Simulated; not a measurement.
# EuPt2: parallel and opposed starts, part 2 of 2

Wanted: the moments of EuPt2 and the energy of each order that was tried.

Plane-wave spin-polarised DFT; first run at PBEsol with U = 3.6 eV on Eu f; each input names its own settings.

So far, largest site moment (μB): step 2 (order 1, typed as ferro ++) 6.85; step 3 (run 2 (antiferro +−)) 6.80.

In doubt: couplings from runs with rigid moments are approximate, which bears on exchange couplings and what follows from them.

## (4) Order 3, typed as antiferro q=(0,0,1/2) +−+−

Level of this step: PBEsol with U = 3.6 eV on Eu f; plane-wave spin-polarised DFT, collinear, default PAW files, self-consistent single point.

Wavevectors q are in fractions of the reciprocal vectors of the first cell as typed.

The cell is doubled to 12 atoms to hold this order.

Input file input.yaml:

```yaml
crystal:
  lattice:
    - [0.0, 3.8655, 3.8655]
    - [3.8655, 0.0, 3.8655]
    - [7.731, 7.731, 0.0]
  atoms:
    - { symbol: Eu, position: [0.0, 0.0, 0.0], spin: 7.0 }
    - { symbol: Eu, position: [0.0, 0.0, 0.5], spin: -7.0 }
    - { symbol: Eu, position: [0.25, 0.25, 0.125], spin: 7.0 }
    - { symbol: Eu, position: [0.25, 0.25, 0.625], spin: -7.0 }
    - { symbol: Pt, position: [0.625, 0.625, 0.3125] }
    - { symbol: Pt, position: [0.625, 0.625, 0.8125] }
    - { symbol: Pt, position: [0.125, 0.625, 0.3125] }
    - { symbol: Pt, position: [0.125, 0.625, 0.8125] }
    - { symbol: Pt, position: [0.625, 0.625, 0.0625] }
    - { symbol: Pt, position: [0.625, 0.625, 0.5625] }
    - { symbol: Pt, position: [0.625, 0.125, 0.3125] }
    - { symbol: Pt, position: [0.625, 0.125, 0.8125] }
magnetization:
  spin_polarized: true
kpoints:
  mp_grid: { grid: [10, 10, 5] }
hamiltonian:
  xc: pbesol
  hubbard:
    sites: [{ species: Eu, l: f, u_eff: 3.6 }]
    projectors: ortho-atomic
scf:
  occupations: { method: fermi_dirac, width: 0.15 }
  lower_state_search: "off"
checkpoint:
  write: ground.run
  compress: false
  write_wavefunctions: false
  write_every: 100000
```

Started as:

```bash
$ dft run input.yaml --threads 4 --pin off --max-ram 8192MiB --backend cpu --events-out ev --progress --plain --runs-dir out
```

Numbers of over 12 decimals in the logs are rounded to 6 here.

Output:

```text
[...]
Crystal: 12 atoms, lattice volume = 231.035 Å³
Basis set: ecut = 420 eV, 4505 PW (Γ)
Bands: 144, of which v1, the nominal top of the filled ones, is band 106 counted from 1 (105 counted from 0)
Symmetry: 12 space group operations
[...]
k-points: 58 of 500
[...]
Starting moments: Σ|m| = 28 μB on 4 of 12 sites
[...]
k-point 1 ↑: bands = [... 102 lower, 18.4633, 18.9233, 19.0659, 19.0659, 19.3062, 19.3429, 19.3432, 19.7225, ... 36 higher]
  k-point 2 ↑: bands = [... 102 lower, 18.0885, 18.1665, 19.2417, 19.3430, 19.3431, 19.4485, 19.4736, 19.4736, ... 36 higher]
  k-point 57 ↓: bands = [... 102 lower, 18.0943, 18.0974, 18.1742, 18.1858, 18.4588, 18.8191, 19.4646, 20.3935, ... 36 higher]
Occupation matrices written to <dir>
[key lines of the parts left out:]
SCF converged after 23 iterations (21 of them on 144 bands)
Magnetization: 0.0000 μB (106.0000 up, 106.0000 down)
Free energy (F): -133738.682682 eV
Fermi energy:    18.742640 eV
```

The job ended after 2.9 min (4 threads of Arm Neoverse V2, shared host; peak memory 3.3 GiB; 11 min of CPU time).

Site moment by atom:

| atom | site moment (μB) |
| --- | --- |
| Eu1 | 6.82 |
| Eu2 | -6.82 |
| Eu3 | 6.82 |
| Eu4 | -6.82 |
| Pt5 | 0.00 |
| Pt6 | 0.00 |
| Pt7 | 0.00 |
| Pt8 | 0.00 |
| Pt9 | -0.03 |
| Pt10 | 0.03 |
| Pt11 | 0.00 |
| Pt12 | 0.00 |

The run ends antiferromagnetic, with moments up to 6.82 μB, 5.16 meV an atom above the first run in free energy.

## (5) Order 4, typed as antiferro q=(0,0,1/2) +−−+

A self-consistent run from these starting moments shows which magnetic state they lead to.

This order needs a doubled cell of 12 atoms.

Changes to input.yaml since step 4:

```diff
@@ -8,4 +8,4 @@
     - { symbol: Eu, position: [0.0, 0.0, 0.5], spin: -7.0 }
-    - { symbol: Eu, position: [0.25, 0.25, 0.125], spin: 7.0 }
-    - { symbol: Eu, position: [0.25, 0.25, 0.625], spin: -7.0 }
+    - { symbol: Eu, position: [0.25, 0.25, 0.125], spin: -7.0 }
+    - { symbol: Eu, position: [0.25, 0.25, 0.625], spin: 7.0 }
     - { symbol: Pt, position: [0.625, 0.625, 0.3125] }
```

Output:

```text
[...]
Crystal: 12 atoms, lattice volume = 231.035 Å³
Basis set: ecut = 420 eV, 4505 PW (Γ)
Bands: 144, of which v1, the nominal top of the filled ones, is band 106 counted from 1 (105 counted from 0)
Symmetry: 12 space group operations
[...]
k-points: 58 of 500
[...]
Starting moments: Σ|m| = 28 μB on 4 of 12 sites
[...]
k-point 1 ↑: bands = [... 102 lower, 18.4713, 18.9051, 19.0578, 19.0578, 19.2475, 19.3339, 19.3518, 19.7827, ... 36 higher]
  k-point 2 ↑: bands = [... 102 lower, 18.1267, 18.1267, 19.1190, 19.3339, 19.3518, 19.4754, 19.4754, 19.5697, ... 36 higher]
  k-point 57 ↓: bands = [... 102 lower, 18.0511, 18.0903, 18.1480, 18.2005, 18.4614, 18.8209, 19.4645, 20.3915, ... 36 higher]
Occupation matrices written to <dir>
[key lines of the parts left out:]
SCF converged after 20 iterations (18 of them on 144 bands)
Magnetization: -0.0000 μB (106.0000 up, 106.0000 down)
Free energy (F): -133738.670378 eV
Fermi energy:    18.742446 eV
```

The job ended after 2.6 min (4 threads; peak memory 3.3 GiB).

The run ends antiferromagnetic, with moments up to 6.81 μB, 6.18 meV an atom above the first run in free energy.

## (6) The states side by side

Lowest of the starts tried; no proof of the ground state. Ranking, by row:

| typed order | final state | order kept | energy over the lowest (meV an atom) | energy (meV a magnetic atom) | largest moment (μB) | net moment (μB a cell) | atoms |
| --- | --- | --- | --- | --- | --- | --- | --- |
| ferro ++ | ferromagnetic | yes | 0 | 0 | 6.852 | 13.99 | 6 |
| antiferro q=(0,0,1/2) +-+- | antiferromagnetic | yes | 5.156 | 15.47 | 6.819 | 0 | 12 |
| antiferro q=(0,0,1/2) +--+ | antiferromagnetic | yes | 6.182 | 18.55 | 6.81 | 0 | 12 |
| antiferro +- | antiferromagnetic | yes | 8.893 | 26.68 | 6.797 | 0 | 6 |

## (7) Do the couplings give these energies?

Couplings from a run on the lowest state (rigid moments), the nearest shells, then any above a tenth of the largest J:

| pair | distance (Å) | mean J (meV) | range within the shell (meV) |
| --- | --- | --- | --- |
| Eu–Eu | 3.35 | 2.96 | 0 |
| Eu–Eu | 5.47 | 0.271 | 0 |
| Eu–Eu | 6.41 | 0.358 | 0 |
| Eu–Eu | 7.73 | -0.0419 | 0 |
| Eu–Eu | 8.42 | -0.00981 | 0 |
| Eu–Eu | 9.47 | 6.2e-4 | 0 |
| Eu–Eu | 10.04 | 0.00102 | 0.0098 |

With E = −Σ J e·e over ordered pairs, summed pair by pair out to 10.93 Å, the orders cost (meV a magnetic atom):

```
               typed order  self-consistent  from the couplings
                  ferro ++              0.0                 0.0
antiferro q=(0,0,1/2) +-+-             15.5                15.1
antiferro q=(0,0,1/2) +--+             18.5                22.5
              antiferro +-             26.7                32.0
```

## (8) Outcome

```yaml
lowest_state_found: ferromagnetic (typed ferro ++)
largest_site_moment_in_that_state: 6.85 μB
net_moment_a_cell_in_that_state: 14 μB
next_state: antiferromagnetic, 15.5 meV a magnetic atom higher
```

In words: Of the runs that finished, the ferromagnetic state from the start «ferro ++» lies lowest, with moments up to 6.85 μB, 15 meV a magnetic atom below the next, an antiferromagnetic state. The moments on Eu change by no more than 1 % between the orders, so they keep their size. The couplings rank the orders as the self-consistent runs do; the largest miss is 5.35 meV, on an order at 26.7 meV.

**Limits.** Only free energies at a smearing of 0.15 eV are compared; with states at the Fermi level the differences shift at zero width. Only 4 distinct collinear end states were compared; further patterns, canted and longer-period orders are not in the ranking. The cell is a database entry; whether it is the phase that this substance takes at low temperature was not checked, so the results belong to this structure alone. The program's own search for lower states was off in the run that this rests on. The 4f shell is half filled, so it carries no orbital moment to first order.

[Logs and program files are shortened in this print: banners, set-up blocks, solver, clock and traceback lines can be left out without a mark of their own.]

[Logs are printed without paths, hosts, clocks, repeated set-up lines and the standing remarks that a program may print on its own settings, such as how far it seeks lower states.]

[Hosts, paths, dates, database ids (printed as entryN), source tags and the programs' standing remarks are cut or masked in the printed files.]

[Where a cell is said to come from a database of computed structures, the database is the Materials Project.]
